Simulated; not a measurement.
# Carriers in MoS2

Wanted: the gap, valleys, effective masses and constant-relaxation-time transport of MoS2.

Method: DFT PBEsol, scalar-relativistic, plane waves, PAW; PAW set soft_1.

This is a report of a sequence of runs, with most program output left out.

**1. Set-up**

Symmetry: R3m, No. 160, trigonal system. Conventional cell: a = 3.160 Å, b = 3.160 Å, c = 18.450 Å, α = 90.00°, β = 90.00°, γ = 120.00°. Nearest to Mo lie 6 S at 2.39 Å. S has 3 Mo at 2.39 Å nearest. Nearest to S lie 3 Mo at 2.39 Å. Farther neighbours and most contacts between anions are not listed.

**2. A first look on a coarse mesh**

A cheap first run: it tells metal from semiconductor and sets the mesh and the occupations of what follows.

input.yaml reads:

```yaml
crystal:
  lattice:
    - [1.58, 0.9122134253, 6.15]
    - [-1.58, 0.9122134253, 6.15]
    - [0.0, -1.8244268506, 6.15]
  atoms:
    - { symbol: Mo, position: [0.0, 0.0, 0.0] }
    - { symbol: S, position: [0.25, 0.25, 0.25] }
    - { symbol: S, position: [0.417, 0.417, 0.417] }
kpoints:
  mp_grid: { grid: [6, 6, 6] }
hamiltonian:
  xc: pbesol
  pseudopotentials: { kind: paw, paw: { folder: soft_1 }, xc_functional: pbe }
scf:
  occupations: { method: gaussian, width: 0.1 }
output:
  forces: true
  stress: true
  eigenvalues: true
```

Run with:

```bash
$ dft run input.yaml --threads 8 --pin off --max-ram 16384MiB --backend cpu --events-out ev --progress --plain --runs-dir out
```

Elapsed: 0.53 s, on 8 threads of Arm Neoverse V2, shared host; peak memory 0.36 GiB.

Numbers from this step:

```
free energy                         : -6670.1935 eV
pressure                            : 0.3504 GPa
energy per atom                     : -2223.3978 eV
volume per atom                     : 17.73 Å³/atom
VBM k                               : -0.5, -0.5, -0.5
CBM k                               : 0, 0.1667, -0.1667
gap on the ground-state mesh        : 0.8971 eV
direct gap on the ground-state mesh : 1.708 eV
```

Force by atom:

```csv
atom,x (eV/Å),y (eV/Å),z (eV/Å),size
Mo1,0.000,0.000,0.086,0.086
S2,0.000,0.000,-0.267,0.267
S3,0.000,0.000,0.181,0.181
```

The cell starts near rest (0.4 GPa), and the mesh shows a gap of 0.90 eV.

**3. Relaxing the structure**

Gaps and masses hang on the geometry, which is therefore relaxed at this level first.

input.yaml, the sections that differ from step 2:

```yaml
kpoints:
  mp_grid: { grid: [9, 9, 9] }
scf:
  occupations: { method: gaussian, width: 0.02 }
output:
  forces: true
  stress: true
  eigenvalues: true
  write_density: true
  write_potential: true
  elf: true
  volumetric_format: npy
relax:
  adjacent_minimum: "off"
  f_tol: 0.005
  max_steps: 80
  cell: { stress_tol: 0.05 }
# crystal, hamiltonian: as in step 2
```

It took 8.5 s on 8 threads; peak memory 0.51 GiB.

The steps of the relaxation:

```csv
step,energy less that of the first step (eV),largest force component (eV/Å),pressure (GPa),volume (Å³)
1,0.0000,0.2613,0.36,53.18
2,0.0056,0.2575,0.65,52.10
3,-0.0054,0.0163,-0.13,53.12
4,-0.0060,0.0032,0.10,53.35
5,-0.0061,0.0088,-0.08,53.73
6,-0.0061,0.0001,0.00,53.75
7*,-0.0062,0.0001,0.00,53.75
```

Relaxation steps marked * repeat the geometry before them on a plane-wave basis chosen anew for their cell, so energy and pressure can jump there. Relaxation step 2 was tried and not accepted.

Forces are held to the 6 operations that the run works with; a distortion that breaks them can't arise in this run.

| conventional cell, symmetrised | before | after | change |
| --- | --- | --- | --- |
| a (Å) | 3.160 | 3.143 | -0.5 % |
| b (Å) | 3.160 | 3.143 | -0.5 % |
| c (Å) | 18.450 | 18.847 | +2.1 % |
| volume (Å³/atom) | 17.73 | 17.92 | +1.1 % |

The atoms that moved most (Å, as changes of fractional coordinates times the final cell):

```csv
atom,dx,dy,dz,length
S3,0.000,0.000,-0.016,0.016
S2,0.000,0.000,0.015,0.015
```

Final coordinates:

```cif
data_structure
_symmetry_space_group_name_H-M 'P 1'
_symmetry_Int_Tables_number 1
_cell_length_a 6.5390
_cell_length_b 6.5390
_cell_length_c 6.5390
_cell_angle_alpha 27.813
_cell_angle_beta 27.813
_cell_angle_gamma 27.813
_cell_volume 53.75
loop_
_atom_site_label
_atom_site_type_symbol
_atom_site_fract_x
_atom_site_fract_y
_atom_site_fract_z
_atom_site_occupancy
Mo1 Mo 0.00010 0.00010 0.00010 1
S2 S 0.25077 0.25077 0.25077 1
S3 S 0.41612 0.41612 0.41612 1
```

Numbers from this step:

| Quantity | Value |
| --- | --- |
| free energy | -6670.2000 eV |
| pressure | 0.001949 GPa |
| energy per atom | -2223.4000 eV |
| volume per atom | 17.92 Å³/atom |
| VBM k | 0.4444, 0.4444, 0.4444 |
| CBM k | 0, 0.1111, -0.2222 |
| gap on the ground-state mesh | 1.102 eV |
| direct gap on the ground-state mesh | 1.795 eV |

Electrostatic potential energy in the ac plane of the conventional cell at fractional y = 0.000, with atoms of Mo and S within 0.2 Å of it. With pseudopotentials it is smooth inside the atoms' cores, unlike the true potential.

Values in eV, 24 rows by 14 columns, each cell a mean:
```
-32 -31 -27 -16  -2   7  10  10   9   5  -5 -20 -29 -32
  5   6   8   9   9   7   5   4   5   8   9   9   7   6
 15  14  14  13  12  10   8   7   8  10  12  13  14  14
 15  15  15  15  15  15  15  15  15  15  15  15  15  15
 15  15  15  15  15  14  14  14  14  14  15  15  15  15
 14  14  14  12  11   8   6   5   7   9  11  13  14  14
 14  14  13  11   9   7   5   4   5   7  10  12  13  14
 13  12  11   9   5   0  -4  -6  -3   2   6   9  12  13
 13  13  11   9   6   2  -1  -3  -1   4   7  10  12  13
 14  14  13  12   9   6   4   3   5   7  10  12  13  14
 15  15  14  13  12  10   8   7   8  10  12  13  14  15
 15  15  15  15  15  15  15  15  15  15  15  15  15  15
  7   8  10  12  14  15  15  15  15  15  14  12   9   7
-25 -27 -24  -9   5  11  13  14  13  10   2 -14 -27 -26
-25 -25 -19  -5   5   9  10  10  10   8   3  -9 -22 -25
  8   9   9   7   5   0  -4  -6  -3   2   6   8   9   9
  3   4   6   7   6   2  -1  -2   0   4   6   7   6   4
-26 -28 -26 -10   4   9  11  11  11   8   1 -16 -28 -28
-23 -22 -16  -3   7  12  14  14  13  11   5  -7 -20 -23
 12  12  13  14  15  15  15  15  15  15  15  14  13  12
 15  15  15  15  15  14  14  14  14  14  15  15  15  15
 14  14  13  12  11   8   6   5   6   9  11  13  14  14
 -3  -1   3   6   8   7   7   6   7   8   8   5   2  -2
-35 -34 -32 -22  -5   6  10  10   9   3 -10 -27 -33 -35
```
Columns run along a (3.1 Å; values clipped at the 3rd and 97th percentile), rows up along c (18.8 Å), edges of the conventional cell, whose origin can differ from the input's. Atoms in or near the plane, at fractional coordinates: Mo at (0.00, 0.00), S at (0.00, 0.25), S at (0.00, 0.42).

ELF in the ac plane of the conventional cell at fractional y = 0.000, with atoms of Mo and S within 0.2 Å of it. It is the smooth field of the valence electrons, not physical close to the nuclei.

Ten even steps from '_' (0.01) to '@' (0.83), each cell a mean:
```
####**++----======----++**##
::::--==**%%%%%%%%##**==::::
__..::==**%%%%@@%%##++--....
________..::::::::::..______
______..::--======--::..____
____..==**%%@@@@@@%%**--..__
....::==++####%%##**++--::..
------::::--------::::::----
----::::::----==----::::::--
__..::==**%%%%@@%%##++--::..
____..--**%%@@@@%%##++--..__
..______..::------::..____..
@@@@%%##==::______::++##@@@@
==++%%@@@@++::..--##@@@@##++
==++%%@@##++::..--**%%@@##++
======--::::------::----====
++++++==--::::::::--==++++++
::==##@@%%++--::--**@@@@**--
##%%@@@@%%++::..::**@@@@@@##
%%##**++--..______..--++####
______..::==++++==--::______
....::==**%%%%@@%%%%**==::..
------==++##%%%%##**++------
**####++--::--==--::==**####
```
Columns run along a (3.1 Å), rows up along c (18.8 Å), edges of the conventional cell, whose origin can differ from the input's. Atoms in or near the plane, at fractional coordinates: Mo at (0.00, 0.00), S at (0.00, 0.25), S at (0.00, 0.42).

Valence density in the ac plane of the conventional cell at fractional y = 0.000, with atoms of Mo and S within 0.2 Å of it. It is the smooth field of the valence electrons, not physical close to the nuclei.

Values in e/Å³, 24 rows by 14 columns, each cell a mean:
```
4.7 4.2 2.8 1.4 0.6 0.4 0.3 0.3 0.3 0.4 0.8 1.8 3.3 4.4
0.4 0.4 0.3 0.4 0.4 0.5 0.5 0.6 0.5 0.5 0.4 0.3 0.3 0.4
0.1 0.1 0.1 0.2 0.2 0.3 0.4 0.4 0.4 0.3 0.2 0.1 0.1 0.1
0.0 0.0 0.0 0.0 0.1 0.1 0.1 0.1 0.1 0.1 0.0 0.0 0.0 0.0
0.0 0.0 0.0 0.1 0.1 0.1 0.1 0.1 0.1 0.1 0.1 0.0 0.0 0.0
0.1 0.1 0.1 0.2 0.3 0.4 0.5 0.5 0.5 0.4 0.2 0.2 0.1 0.1
0.1 0.1 0.2 0.2 0.4 0.5 0.6 0.7 0.6 0.5 0.3 0.2 0.1 0.1
0.2 0.2 0.2 0.3 0.4 0.6 0.7 0.8 0.7 0.5 0.3 0.2 0.2 0.2
0.1 0.2 0.2 0.3 0.4 0.5 0.7 0.7 0.6 0.5 0.3 0.2 0.2 0.2
0.1 0.1 0.2 0.2 0.4 0.5 0.6 0.7 0.6 0.5 0.3 0.2 0.1 0.1
0.1 0.1 0.1 0.1 0.2 0.3 0.4 0.4 0.4 0.3 0.2 0.1 0.1 0.1
0.0 0.0 0.0 0.0 0.1 0.1 0.1 0.1 0.1 0.1 0.1 0.0 0.0 0.0
0.4 0.4 0.3 0.2 0.1 0.1 0.0 0.0 0.0 0.1 0.1 0.2 0.3 0.4
0.7 0.9 1.0 0.8 0.5 0.2 0.2 0.1 0.2 0.3 0.6 0.9 1.0 0.8
0.8 0.9 1.0 0.8 0.6 0.4 0.3 0.2 0.3 0.4 0.6 0.9 1.0 0.9
0.4 0.4 0.4 0.4 0.4 0.5 0.6 0.7 0.6 0.5 0.4 0.4 0.4 0.4
0.5 0.5 0.5 0.4 0.4 0.5 0.5 0.6 0.5 0.4 0.4 0.5 0.5 0.5
0.6 0.8 1.0 0.9 0.6 0.3 0.2 0.2 0.3 0.4 0.7 1.0 1.0 0.8
0.9 1.0 0.9 0.7 0.4 0.2 0.1 0.1 0.1 0.3 0.5 0.8 0.9 0.9
0.3 0.2 0.2 0.1 0.1 0.1 0.0 0.0 0.0 0.1 0.1 0.1 0.2 0.2
0.0 0.0 0.0 0.1 0.1 0.1 0.1 0.1 0.1 0.1 0.1 0.1 0.0 0.0
0.1 0.1 0.1 0.2 0.3 0.4 0.4 0.5 0.4 0.4 0.3 0.2 0.1 0.1
0.8 0.7 0.5 0.4 0.4 0.5 0.5 0.5 0.5 0.4 0.4 0.4 0.6 0.7
5.9 5.4 3.7 1.8 0.8 0.4 0.3 0.3 0.3 0.4 1.0 2.3 4.4 5.6
```
Columns run along a (3.1 Å), rows up along c (18.8 Å), edges of the conventional cell, whose origin can differ from the input's. Atoms in or near the plane, at fractional coordinates: Mo at (0.00, 0.00), S at (0.00, 0.25), S at (0.00, 0.42).

**4. Tight relaxation**

The runs that follow take small differences, which need a base closer to rest than an ordinary relaxation gives.

input.yaml reads:

```yaml
crystal:
  lattice:
    - [1.5715978785, 0.9073624582, 6.2821694832]
    - [-1.5715978785, 0.9073624582, 6.2821694832]
    - [0.0, -1.8147249164, 6.2821694832]
  atoms:
    - { symbol: Mo, position: [0.0001013984, 0.0001013984, 0.0001013984] }
    - { symbol: S, position: [0.2507737241, 0.2507737241, 0.2507737241] }
    - { symbol: S, position: [0.4161248774, 0.4161248774, 0.4161248774] }
kpoints:
  mp_grid: { grid: [9, 9, 9] }
hamiltonian:
  xc: pbesol
  pseudopotentials: { kind: paw, paw: { folder: soft_1 }, xc_functional: pbe }
scf:
  occupations: { method: fixed }
output:
  forces: true
  stress: true
  eigenvalues: true
relax:
  adjacent_minimum: "off"
  f_tol: 0.001
  max_steps: 60
  cell: { stress_tol: 0.01 }
```

It took 2.7 s on 8 threads; peak memory 0.48 GiB; 19 s of CPU time.

Little changed from the start: no atom moved by 0.005 Å and no cell edge by 0.1 %.

Numbers from this step:

* pressure: 0.001951 GPa

**5. Band mesh and path**

A mesh of 12×12×12 points at fixed density shows where the extrema lie and feeds the interpolation.

input.yaml, the sections that differ from step 4:

```yaml
kpoints:
  mp_grid: { grid: [9, 9, 9] }
  band_path:
    path:
      - [[0.0, 0.0, 0.0], [-0.5, -0.5, -0.5], [-0.5, -0.18057423, -0.81942577]]
      - [[-0.18057423, 0.18057423, -0.5], [0.0, 0.0, -0.5], [0.0, 0.0, 0.0], [0.0, 0.34028712, -0.34028712]]
      - [[-0.34028712, 0.0, -0.65971288], [-0.5, 0.0, -0.5], [0.0, 0.0, 0.0]]
    npoints: 8
scf:
  occupations: { method: gaussian, width: 0.01 }
  n_extra_bands: 9
output:
  eigenvalues: true
  boltztrap: { nscf_kmesh: [12, 12, 12] }
checkpoint:
  read: start.run
  write: ck
  compress: false
  write_wavefunctions: false
  write_every: 100000
# crystal, hamiltonian: as in step 4
# relax: removed
```

The job ended after 3.3 s (8 threads; peak memory 0.48 GiB; 24 s of CPU time).

Electronic bands along the path, in eV, zero at the Fermi level of the run; v1 is the highest filled band, c1 the lowest empty one:

```
     point     v4     v3     v2     v1    c1    c2    c3    c4
         Γ  -2.63  -2.63  -1.86  -1.69  1.69  1.69  2.06  2.06
   halfway  -3.12  -2.62  -2.62  -0.84  1.72  1.72  2.01  2.01
         T  -3.78  -2.61  -2.61  -0.54  1.76  1.76  1.95  1.95
   halfway  -4.45  -3.12  -2.33  -1.93  1.05  1.41  1.71  3.15
        H2  -4.76  -4.20  -3.28  -1.17  0.68  1.82  2.60  3.88
jump to H0  -4.76  -4.20  -3.28  -1.17  0.68  1.82  2.60  3.88
   halfway  -4.27  -3.58  -3.00  -1.48  1.04  1.93  2.22  3.59
         L  -4.39  -2.84  -1.98  -1.91  1.26  1.65  3.01  3.12
   halfway  -3.67  -2.88  -2.13  -1.99  0.77  1.38  2.16  2.69
         Γ  -2.63  -2.63  -1.86  -1.69  1.69  1.69  2.06  2.06
   halfway  -4.22  -3.12  -2.00  -1.95  0.46  1.41  1.86  3.28
        S0  -4.77  -4.14  -3.32  -1.16  0.65  1.82  2.59  3.90
jump to S2  -4.77  -4.14  -3.32  -1.16  0.65  1.82  2.59  3.90
   halfway  -4.45  -3.58  -3.19  -1.43  1.16  2.06  2.55  3.19
         F  -4.33  -3.35  -2.12  -1.74  1.22  1.79  2.57  3.48
   halfway  -3.64  -2.91  -2.43  -1.85  0.90  1.27  2.11  2.82
         Γ  -2.63  -2.63  -1.86  -1.69  1.69  1.69  2.06  2.06
```

The path shows an indirect gap of 1.00 eV (valence top at T, conduction bottom between Γ and S0). The least direct gap is 1.81 eV.

**6. Locating the extrema**

An extremum need not lie on a mesh point. Small steps around each candidate give slope and curvature, and a Newton step moves towards the true extremum.

input.yaml, the sections that differ from step 5:

```yaml
kpoints:
  mp_grid: { grid: [9, 9, 9] }
output:
  eigenvalues: true
  eigenstates:
    kpoints:
      - [0.0, 0.166666667, -0.166666667]
      - [0.024305889, 0.142360778, -0.166666667]
      - [0.014033012, 0.180699678, -0.19473269]
      - [0.097158259, 0.263824926, -0.069508407]
      - [0.027109697, 0.159402645, -0.186512342]
      - [0.007264021, 0.13955697, -0.146820991]
      - [0.085888123, 0.218181072, -0.097965403]
      - [-0.051514405, 0.080778544, -0.235367931]
      [... 30 more points cut here ...]
# crystal, hamiltonian, scf, checkpoint: as in step 5
```

The job ended after 1.5 s (8 threads; peak memory 0.49 GiB).

**7. Locating the extrema**

input.yaml, the sections that differ from step 6:

```yaml
output:
  eigenvalues: true
  eigenstates:
    kpoints:
      - [0.0, 0.179975057, -0.179975057]
      - [0.008101963, 0.171873094, -0.179975057]
      - [0.004677671, 0.184652728, -0.189330398]
      - [0.032386086, 0.212361143, -0.147588971]
      - [0.009036566, 0.177553717, -0.186590282]
      - [0.00242134, 0.170938491, -0.173359832]
      - [0.028629374, 0.197146525, -0.157074636]
      - [-0.017171468, 0.151345683, -0.202875478]
      - [0.026208034, 0.206183091, -0.163689861]
      - [-0.019592809, 0.160382248, -0.209490703]
      - [-0.008101963, 0.18807702, -0.179975057]
      - [-0.004677671, 0.175297387, -0.170619716]
      - [-0.032386086, 0.147588971, -0.212361143]
      - [-0.009036566, 0.182396397, -0.173359832]
      - [-0.00242134, 0.189011623, -0.186590282]
      - [-0.028629374, 0.162803589, -0.202875478]
      - [0.017171468, 0.208604431, -0.157074636]
      - [-0.026208034, 0.153767023, -0.196260253]
      - [0.019592809, 0.199567866, -0.150459411]
# crystal, kpoints, hamiltonian, scf, checkpoint: as in step 6
```

The job ended after 1.4 s (8 threads; peak memory 0.48 GiB; 9.3 s of CPU time).

**8. Curvature at the band edges**

The curvature is taken from levels at small steps around each extremum, in 13 directions and at two step lengths.

input.yaml, the sections that differ from step 7:

```yaml
output:
  eigenvalues: true
  eigenstates:
    kpoints:
      - [0.0, 0.180023213, -0.180023213]
      - [0.002001021, 0.178022193, -0.180023213]
      - [0.00115529, 0.181178503, -0.182333793]
      - [0.007998707, 0.18802192, -0.172024506]
      - [0.002231848, 0.179425191, -0.18165704]
      - [0.000598022, 0.177791365, -0.178389387]
      - [0.007070875, 0.184264218, -0.174367273]
      - [-0.004241004, 0.172952338, -0.185679153]
      [... 151 more points cut here ...]
# crystal, kpoints, hamiltonian, scf, checkpoint: as in step 7
```

It took 2.7 s on 8 threads; peak memory 0.49 GiB.

This step gave:

* gap: 0.988 eV
* least direct gap at the extrema: 2.299 eV

Principal masses from central differences at 0.008 and 0.03 1/Å; none where several bands meet, where no mass tensor could be fitted or where the gap at the point is too small for a parabola; further search points (duplicates, points on the flank of a listed extremum, points without a mass tensor) are left out. Band extrema:

```
      band           point    k1    k2     k3  valleys in the zone  degeneracy  E - E_VBM (eV)  direct gap there (eV)  m1 (m_e)  m2 (m_e)  m3 (m_e)  DOS mass of one valley (m_e)  conductivity mass (m_e)  non-parabolicity (1/eV)
conduction  (0,0.18,-0.18)     0  0.18  -0.18                    6           1           0.988                  2.401     0.538     0.609     0.792                         0.638                     0.63                        -
   valence               T  -0.5  -0.5   -0.5                    1           1               0                  2.299     0.818     0.847     0.847                         0.837                    0.837                        -
```

Cartesian directions of the cell. Directional masses, by row:

```csv
band,point,branch from the edge,offset from the edge (eV),m along 100 (m_e),m along 010 (m_e),m along 001 (m_e),m along 110 (m_e),m along 101 (m_e),m along 011 (m_e),m along 111 (m_e)
conduction,"(0,0.18,-0.18)",1,0,0.735,0.646,0.538,0.773,0.638,0.596,0.696
valence,T,1,0,0.846,0.846,0.816,0.846,0.833,0.833,0.838
```

The refined gap is 0.988 eV, 114 meV under the value on the ground-state mesh, which misses an extremum.

(Part 1 of 2 ends here.)

[Launcher and loader lines and one remark on files are left out of these logs.]

[Logs are printed without paths, hosts, clocks, repeated set-up lines and the standing remarks that a program may print on its own settings, such as how far it seeks lower states.]

[Hosts, paths, dates, database ids (printed as entryN), source tags and the programs' standing remarks are cut or masked in the printed files.]
